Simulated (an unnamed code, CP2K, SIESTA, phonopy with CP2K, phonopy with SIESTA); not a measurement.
# ZrO2 (P4_2/nmc): zone-centre modes from displaced atoms, part 2 of 4

Wanted: relaxed cell and Γ modes of ZrO2 (P4_2/nmc), from more than one program.

unnamed code; DFT LDA, scalar-relativistic, plane waves, PAW (first level; the others are named where they enter).

So far. Step 2 (A first look): A gap of 3.9 eV opens on this mesh, so the crystal is taken as an insulator; the start stands at -7.5 GPa. Step 4 (Tight relaxation): The pressure is down to 0.003 GPa, small enough for phonons.

## (5) Linear response in the unnamed code

Linear response needs no supercell and no finite shift, so it serves as the reference. The response to a field is asked too, for the Born charges and infrared strengths.

File input.yaml:

```yaml
crystal:
  lattice:
    - [3.557433399, 0.0, 0.0]
    - [0.0, 3.557433399, 0.0]
    - [0.0, 0.0, 5.110873246]
  atoms:
    - { symbol: Zr, position: [0.0, 0.0, 0.0] }
    - { symbol: Zr, position: [0.5, 0.5, 0.5] }
    - { symbol: O, position: [0.0, 0.5, 0.2070840163] }
    - { symbol: O, position: [0.0, 0.5, 0.7070840163] }
    - { symbol: O, position: [0.5, 0.0, 0.2929159837] }
    - { symbol: O, position: [0.5, 0.0, 0.7929159837] }
kpoints:
  mp_grid: { grid: [6, 6, 4] }
hamiltonian:
  xc: lda
scf:
  occupations: { method: fixed }
output:
  eigenvalues: true
phonons:
  method: dfpt
  dielectric: true
  rigid_motions: translations
```

Run with:

```bash
$ dft run input.yaml --threads 4 --pin off --max-ram 9216MiB --backend cpu --events-out ev --progress --plain --runs-dir out
```

Numbers of over 12 decimals in the logs are rounded to 6 here.

Output:

```text
[...]
Crystal: 6 atoms, lattice volume = 64.680 Å³
Basis set: ecut = 420 eV, 1253 PW (Γ), exchange–correlation on 48×48×72 points (8 copies of the dense FFT grid, shifted against one another)
Bands: 30, of which v1, the nominal top of the filled ones, is band 24 counted from 1 (23 counted from 0)
Symmetry: 16 space group operations
k-points: 76 of 144 (irreducible under 1 space group operation, time reversal used)
[...]
SCF iter   1: F=—  HF=-10387.235402 eV  |F-HF|=—  |Δ(HF+E_count)|=         —  Δρ=1.83e-2  dr2=1.87e-1  ethr=1.77e-3  ⟨swp⟩=4.2  Hψ=8465  notcnv=0  defer=166
[...]
SCF iter   8: F=-10387.188938 eV  HF=-10387.188938 eV  |F-HF|=3.64e-12  |Δ(HF+E_count)|=  5.38e-10  Δρ=1.14e-7  dr2=4.62e-12  ethr=1.00e-12  ⟨swp⟩=11.7  Hψ=12776  notcnv=0
SCF 1 converged in 8 iterations: F = -10387.188938 eV  dr2 = 4.62e-12
[...]
DFPT response loops at Γ: preconditioner auto → none (the input reference at scf.mixing.eps_inf says where Resta's filter doesn't serve); β = 0.50; Broyden in place of MSR1
── the response to a field inside a basis, on 6×6×4 k-points: an SCF that follows is theirs, and a resumed run solves both again ──
Bands: 25, of which v1, the nominal top of the filled ones, is band 24 counted from 1 (23 counted from 0)
k-points: 12 of 144
[...]
Eigensolver: Dense (12 Hₖ)
SCF iter   1: F=—  HF=-10387.189798 eV  |F-HF|=—  |Δ(HF+E_count)|=         —  Δρ=7.51e-4  dr2=6.55e-5  ethr=1.00e-1
[...]
SCF iter   4: F=-10387.189769 eV  HF=-10387.189769 eV  |F-HF|=8.59e-9  |Δ(HF+E_count)|=   7.63e-7  Δρ=6.00e-6  dr2=1.87e-8  ethr=5.03e-9
SCF 1 converged in 4 iterations: F = -10387.189769 eV  dr2 = 1.87e-8
[...]
SCF converged after 8 iterations
Free energy (F): -10387.188938 eV
[...]
Internal energy: -10387.188938 eV  (E = F + TS)
E sigma→0 (E₀):  -10387.188938 eV
Fermi energy:    11.527477 eV
[...]
--- Band table (eV; the first three rows and the last of 76) ---
  k-point 0: bands = [... 20 lower, 11.0524, 11.3895, 11.3895, 11.4082, 15.5050, 16.0048, 16.5329, 16.8871, ... 2 higher]
  k-point 1: bands = [... 20 lower, 10.7533, 10.7533, 11.4392, 11.4392, 15.6760, 16.2565, 16.6450, 16.6697, ... 2 higher]
  k-point 2: bands = [... 20 lower, 11.0976, 11.0976, 11.4851, 11.4851, 16.1261, 16.1261, 16.6771, 16.6771, ... 2 higher]
  k-point 75: bands = [... 20 lower, 10.1685, 10.1685, 11.5275, 11.5275, 16.7776, 16.7776, 17.0743, 17.0743, ... 2 higher]
--- Phonons (Γ-DFPT): 5 representative perturbations + reference, on 76 of 144 k-points (Σ response iterations 16) ---
  k mesh reduced under 1 symmetry operation, with k and −k counted as one. Each operation leaves every solved perturbation unchanged. A smaller set is not considered because the run solves the response to a homogeneous field
  ASR residual: 1.001e-4 → 0.000e0 eV/Å²; symmetrization residual: 9.922e-6 eV/Å²
  ASR residual per site (eV/Å²): 1.00e-4 1.00e-4 1.77e-5 1.77e-5 1.77e-5 1.77e-5
  Γ frequencies (cm⁻¹): 0.00 0.00 0.00 142.76 142.76 144.71 144.71 266.26 322.13 333.67 440.95 440.95 461.68 461.68 598.26 647.57 647.57 660.89
  ε∞ (high-frequency dielectric tensor):
        5.768349     0.000000    -0.000000
        0.000000     5.768349     0.000000
       -0.000000     0.000000     5.251942
  ε⁰ (static dielectric tensor: ions relaxed, cell fixed):
       50.636566    -0.000000    -0.000000
       -0.000000    50.636566     0.000000
       -0.000000     0.000000    20.138378
  ε⁰ − ε∞ (ionic part):
       44.868217    -0.000000    -0.000000
       -0.000000    44.868217     0.000000
       -0.000000     0.000000    14.886436
  softest optical mode at Γ: 142.76 cm⁻¹; the repairs (sum rule, projections) moved no ω² at Γ by more than (1.83 cm⁻¹)²
  Born effective charges Z* (e; rows j = field, columns β = displacement):
    site 0:
         5.74137    0.00000    0.00000
         0.00000    5.74137    0.00000
        -0.00000    0.00000    5.07972
    site 1:
         5.74137    0.00000    0.00000
         0.00000    5.74137    0.00000
        -0.00000    0.00000    5.07972
    site 2:
        -2.19075    0.00000    0.00000
        -0.00000   -3.55062   -0.00000
         0.00000   -0.00000   -2.53986
    site 3:
        -3.55062   -0.00000   -0.00000
         0.00000   -2.19075    0.00000
        -0.00000   -0.00000   -2.53986
    site 4:
        -2.19075    0.00000    0.00000
        -0.00000   -3.55062   -0.00000
         0.00000   -0.00000   -2.53986
    site 5:
        -3.55062   -0.00000   -0.00000
         0.00000   -2.19075    0.00000
        -0.00000    0.00000   -2.53986
  Z* charge neutrality: 7.908e-3 e pre-enforcement
  solved inside a basis spanned on kpoints, on 6×6×4 k-points, its susceptibility summed on 10×10×8: ε∞ is read to err by 1.8e-2, Z* by 2.9e-2 e (field_mesh: kpoints solves on kpoints); Z* is corrected for what the basis lacks
  optical modes at Γ without the LO–TO term, one row a degenerate level:
      ω (cm⁻¹)  modes    IR ((D/Å)²/amu)
        142.76      2             0.0000
        144.71      2            47.7236
        266.26      1             0.0000
        322.13      1             0.0000
        333.67      1            50.2609
        440.95      2            86.0236
        461.68      2             0.0000
        598.26      1             0.0000
        647.57      2             0.0000
        660.89      1             0.0000
  optical modes at Γ + LO–TO along q̂ = [1.0000, 0.0000, 0.0000]:
      ω (cm⁻¹)  modes    IR ((D/Å)²/amu)
        142.76      2             0.0000
        144.71      1            23.8618
        259.63      1             2.2307
[...]
optical modes at Γ + LO–TO along q̂ = [0.0000, 1.0000, 0.0000]:
      ω (cm⁻¹)  modes    IR ((D/Å)²/amu)
[...]
660.89      1             0.0000
        728.19      1            64.6429
  optical modes at Γ + LO–TO along q̂ = [0.0000, 0.0000, 1.0000]:
      ω (cm⁻¹)  modes    IR ((D/Å)²/amu)
        142.76      2             0.0000
        144.71      2            47.7236
        266.26      1             0.0000
        322.13      1             0.0000
        440.95      2            86.0236
        461.68      2             0.0000
        598.26      1             0.0000
        647.57      2             0.0000
        653.38      1            50.2609
        660.89      1             0.0000
```

Run time: 27 s. Hardware: 4 threads of Intel Xeon Platinum 8488C (Sapphire Rapids), shared host; peak memory 0.98 GiB; 97 s of CPU time.

Numbers from this step:

```yaml
sum_rule_residual_before_enforcement: 1.00e-4 eV/Å²
miss_of_the_charge_sum_rule: 0.007908 e
estimated_error_of_the_dielectric_tensor: 0.01784
estimated_error_of_the_born_charges: 0.02875 e
highest_optical_zone_centre_mode_no_lo_to_term: 660.9 cm⁻¹
lowest_optical_zone_centre_mode: 142.8 cm⁻¹
mean_high_frequency_dielectric_constant: 5.596
largest_born_charge_in_size_third_of_the_trace: 5.521 e
mean_static_dielectric_constant: 40.47
highest_mode_moved_by_the_lo_to_term: 728.2 cm⁻¹
```

No LO-TO term; unit eigenvectors of the mass-weighted matrix. Modes at Γ, with each element's share of the kinetic energy:

| mode | frequency (cm⁻¹) | Zr % | O % |
| --- | --- | --- | --- |
| 1 | 0.0 | 74 | 26 |
| 2 | 0.0 | 74 | 26 |
| 3 | 0.0 | 74 | 26 |
| 4 | 142.8 | 98 | 2 |
| 5 | 142.8 | 98 | 2 |
| 6 | 144.7 | 14 | 86 |
| 7 | 144.7 | 14 | 86 |
| 8 | 266.3 | 0 | 100 |
| 9 | 322.1 | 93 | 7 |
| 10 | 333.7 | 26 | 74 |
| 11 | 440.9 | 12 | 88 |
| 12 | 440.9 | 12 | 88 |
| 13 | 461.7 | 1 | 99 |
| 14 | 461.7 | 1 | 99 |
| 15 | 598.3 | 7 | 93 |
| 16 | 647.6 | 2 | 98 |
| 17 | 647.6 | 2 | 98 |
| 18 | 660.9 | 0 | 100 |

Displacements in mode 5 (142.8 cm⁻¹), the largest set to 1:
```
Zr1  1.00 -0.01  0.00
Zr2 -1.00  0.01  0.00
O3   0.21  0.00  0.00
O4  -0.29  0.00  0.00
O5  -0.21  0.00  0.00
O6   0.29  0.00  0.00
```

Displacements in mode 14 (461.7 cm⁻¹), the largest set to 1:
```
Zr1 -0.03  0.00  0.00
Zr2  0.03  0.00  0.00
O3   1.00  0.00  0.00
O4   0.06 -0.02  0.00
O5  -1.00  0.00  0.00
O6  -0.06  0.02  0.00
```

Transverse modes. Infrared lines, with heights relative to the strongest:

| position (cm⁻¹) | label | IR intensity ((D/Å)²/amu), degenerate modes summed, relative |
| --- | --- | --- |
| 143 | Eg | 0.0 |
| 145 | Eu | 55 |
| 266 | A1g | 0.0 |
| 322 | B1g | 0.0 |
| 334 | A2u | 58 |
| 441 | Eu | 100 |
| 462 | Eg | 0.0 |
| 598 | B1g | 0.0 |
| 648 | Eg | 0.0 |
| 661 | B2u | 0.0 |

The lowest optical mode at Γ lies at 143 cm⁻¹.

## (6) Relaxing the atoms, SIESTA LDA TZP

The cell is kept, and the atoms are brought to rest at this level, so that the force constants belong to its own geometry. Strictly confined atomic orbitals (TZP) keep the basis small; forces then carry an error of the basis and a ripple from the real-space grid.

This step: DFT LDA, numerical atomic orbitals (TZP), PseudoDojo norm-conserving pseudopotentials converted to PSML (SIESTA 5.4.2).

File relax.py:

```python
import os
import numpy as np
from ase.io import read, write
from ase.units import Rydberg
from ase.calculators.siesta import Siesta
from ase.calculators.siesta.parameters import Species
from ase.constraints import FixSymmetry
from ase.optimize import BFGS

def calculator(label):
    return Siesta(label='siesta', directory=label, command='mpirun -n 4 siesta < PREFIX.fdf > PREFIX.out', xc='PW92', basis_set='TZP',
                  energy_shift=0.002 * Rydberg, mesh_cutoff=800 * Rydberg, spin='non-polarized', pseudo_path=os.path.abspath('pseudo'), symlink_pseudos=True,
                  species=[Species(symbol=e, basis_set='TZP', pseudopotential=e + '.psml') for e in ['Zr', 'O']],
                  fdf_arguments={'kgrid.MonkhorstPack': ['6 0 0 0.0', '0 6 0 0.0', '0 0 4 0.0'], 'SCF.DM.Tolerance': 1e-6, 'MaxSCFIterations': 200, 'SCF.MustConverge': True,
                                 'ElectronicTemperature': '0.01 eV', 'SCF.Mixer.Weight': 0.2, 'SCF.Mixer.History': 8, 'Diag.ParallelOverK': True,
                                 'Grid.CellSampling': ['0.5 0.5 0.0', '0.5 0.0 0.5', '0.0 0.5 0.5']})

atoms = read('POSCAR')
atoms.set_constraint(FixSymmetry(atoms, symprec=1e-3))
atoms.calc = calculator('relax')
opt = BFGS(atoms, trajectory='relax.traj')
if not opt.run(fmax=0.002, steps=80):
    raise RuntimeError('relaxation not converged')
print('cell', atoms.cell.cellpar().round(4), 'volume per atom', round(atoms.get_volume() / len(atoms), 4))
```

File POSCAR:

```
Zr O 
 1.0000000000000000
     3.5574333990168809   -0.0000000000000000    0.0000000000000000
    -0.0000000000000000    3.5574333990168809   -0.0000000000000000
     0.0000000000000000   -0.0000000000000000    5.1108732459790298
 Zr  O  
   2   4
Direct
  0.0000000000000000 -0.0000000000000000  0.0000000000000000
  0.5000000000000000  0.5000000000000000  0.5000000000000000
 -0.0000000000000000  0.5000000000000000  0.2070840162989497
 -0.0000000000000000  0.5000000000000000  0.7070840162989498
  0.5000000000000000 -0.0000000000000000  0.2929159837010503
  0.5000000000000000  0.0000000000000000  0.7929159837010502
```

Run with:

```bash
$ python relax.py
```

Output:

```text

```

The run was cut off at its time limit.

The time allotted to this level ran out, so this level gives no phonons.

## (7) Atoms to rest in the given cell, CP2K LDA DZVP-MOLOPT-SR-GTH

The cell is kept, and the atoms are brought to rest at this level, so that the force constants belong to its own geometry. Gaussian orbitals (DZVP-MOLOPT-SR-GTH) carry the states and a plane-wave grid the density; both limit the forces.

This step: DFT LDA, Gaussian and plane waves, DZVP-MOLOPT-SR-GTH basis, GTH pseudopotentials (CP2K 2026.2).

File relax.py:

```python
import os
import numpy as np
from ase.io import read, write
from ase.units import Rydberg
from ase.calculators.cp2k import CP2K
from ase.constraints import FixSymmetry
from ase.optimize import BFGS

INP = '''&FORCE_EVAL
 &DFT
  &XC
   &XC_FUNCTIONAL PADE
   &END
  &END
  &MGRID
   REL_CUTOFF 60
  &END
  &QS
   EPS_DEFAULT 1E-12
  &END
  &KPOINTS
   SCHEME MONKHORST-PACK 6 6 4
   GAMMA_CENTERED T
  &END
  &SCF
   EPS_SCF 2E-8
   SCF_GUESS ATOMIC
   ADDED_MOS 12
   &DIAGONALIZATION
   &END
   &MIXING
    METHOD BROYDEN_MIXING
    ALPHA 0.2
    NBUFFER 10
   &END
   &SMEAR
    METHOD FERMI_DIRAC
    ELECTRONIC_TEMPERATURE 300
   &END
  &END
 &END
&END'''

def calculator(label):
    return CP2K(command='mpirun -n 4 cp2k.psmp -s', label=label, xc=None, basis_set='DZVP-MOLOPT-SR-GTH', basis_set_file='BASIS_MOLOPT',
                potential_file='GTH_POTENTIALS', pseudo_potential='GTH-PADE', cutoff=1200 * Rydberg, max_scf=200,
                stress_tensor=False, print_level='MEDIUM', inp=INP)

atoms = read('POSCAR')
atoms.set_constraint(FixSymmetry(atoms, symprec=1e-3))
atoms.calc = calculator('relax')
opt = BFGS(atoms, trajectory='relax.traj')
if not opt.run(fmax=0.002, steps=80):
    raise RuntimeError('relaxation not converged')
print('cell', atoms.cell.cellpar().round(4), 'volume per atom', round(atoms.get_volume() / len(atoms), 4))
```

POSCAR is that of step 6.

Run with:

```bash
$ python relax.py
```

Output:

```text
[clock times left out]
Step          Energy          fmax
BFGS:    0    -4325.892301        0.006872
BFGS:    1    -4325.892304        0.006469
BFGS:    2    -4325.892324        0.000084
cell [ 3.5574  3.5574  5.1109 90.     90.     90.    ] volume per atom 10.78
```

No atom moved by 0.005 Å in the relaxation.

The free energy falls by 0.0 meV an atom, and the optimiser's largest gradient ends at 8.4e-5 eV/Å.

## (8) Forces on displaced atoms, CP2K LDA DZVP-MOLOPT-SR-GTH

At the zone centre all cells move alike, so single atoms of the unit cell are moved, by 0.02 Å along the few directions that symmetry leaves unlike.

File forces.py:

```python
import os
import numpy as np
from ase.io import read, write
from ase.units import Rydberg
from ase.calculators.cp2k import CP2K
from glob import glob

INP = '''&FORCE_EVAL
 &DFT
  &XC
   &XC_FUNCTIONAL PADE
   &END
  &END
  &MGRID
   REL_CUTOFF 60
  &END
  &QS
   EPS_DEFAULT 1E-12
  &END
  &KPOINTS
   SCHEME MONKHORST-PACK 6 6 4
   GAMMA_CENTERED T
  &END
  &SCF
   EPS_SCF 2E-8
   SCF_GUESS ATOMIC
   ADDED_MOS 12
   &DIAGONALIZATION
   &END
   &MIXING
    METHOD BROYDEN_MIXING
    ALPHA 0.2
    NBUFFER 10
   &END
   &SMEAR
    METHOD FERMI_DIRAC
    ELECTRONIC_TEMPERATURE 300
   &END
  &END
 &END
&END'''

def calculator(label):
    return CP2K(command='mpirun -n 4 cp2k.psmp -s', label=label, xc=None, basis_set='DZVP-MOLOPT-SR-GTH', basis_set_file='BASIS_MOLOPT',
                potential_file='GTH_POTENTIALS', pseudo_potential='GTH-PADE', cutoff=1200 * Rydberg, max_scf=200,
                stress_tensor=False, print_level='MEDIUM', inp=INP)

forces = []
for name in sorted(glob('POSCAR-*')):
    atoms = read(name, format='vasp')
    atoms.calc = calculator(name.replace('POSCAR', 'disp'))
    forces.append(atoms.get_forces())
    print(name, 'energy', round(atoms.get_potential_energy(), 6), 'eV  largest force', round(float(abs(forces[-1]).max()), 5), 'eV/A', flush=True)
    atoms.calc.close()
np.save('forces.npy', np.array(forces))
```

File POSCAR:

```
Zr O 
 1.0000000000000000
     3.5574333999999994    0.0000000000000000    0.0000000000000000
     0.0000000000000000    3.5574333999999994    0.0000000000000000
     0.0000000000000000    0.0000000000000000    5.1108732000000003
 Zr  O  
   2   4
Direct
  0.0000000000000000  0.0000000000000000  0.0000000000000000
  0.5000000000000000  0.5000000000000000  0.5000000000000000
  0.0000000000000000  0.5000000000000000  0.2067561000000000
  0.0000000000000000  0.5000000000000000  0.7067561000000000
  0.5000000000000000  0.0000000000000000  0.2932439000000000
  0.5000000000000000  0.0000000000000000  0.7932439000000001
```

File displace.py:

```python
import phonopy
from phonopy.interface.calculator import read_crystal_structure, write_supercells_with_displacements

cell, info = read_crystal_structure('POSCAR', interface_mode='vasp')
ph = phonopy.Phonopy(cell, supercell_matrix=[1, 1, 1], primitive_matrix='P')
ph.generate_displacements(distance=0.02)
write_supercells_with_displacements('vasp', ph.supercell, ph.supercells_with_displacements)
ph.save('phonopy_disp.yaml')
print(len(ph.supercells_with_displacements), 'displaced supercells of', len(ph.supercell), 'atoms')
```

Run with:

```bash
$ python displace.py
$ python forces.py
```

Output:

```text
POSCAR-001 energy -4325.888249 eV  largest force 0.4263 eV/A
POSCAR-002 energy -4325.888179 eV  largest force 0.43056 eV/A
POSCAR-003 energy -4325.889748 eV  largest force 0.19417 eV/A
POSCAR-004 energy -4325.889695 eV  largest force 0.20144 eV/A
```

Numbers from this step:

| Property | Result |
| --- | --- |
| net force left over, by displaced cell | 3.00e-5, 3.00e-5, 0.00302, 0.00282 eV/Å |

The largest force components lie between 0.19 and 0.43 eV/Å.

(Continued in part 3 of 4.)

[Host names and launcher messages were left out of these logs when they were recorded.]

[Logs are printed without paths, hosts, clocks, repeated set-up lines and the standing remarks that a program may print on its own settings, such as how far it seeks lower states.]

[Hosts, paths, dates, database ids (printed as entryN), source tags and the programs' standing remarks are cut or masked in the printed files.]
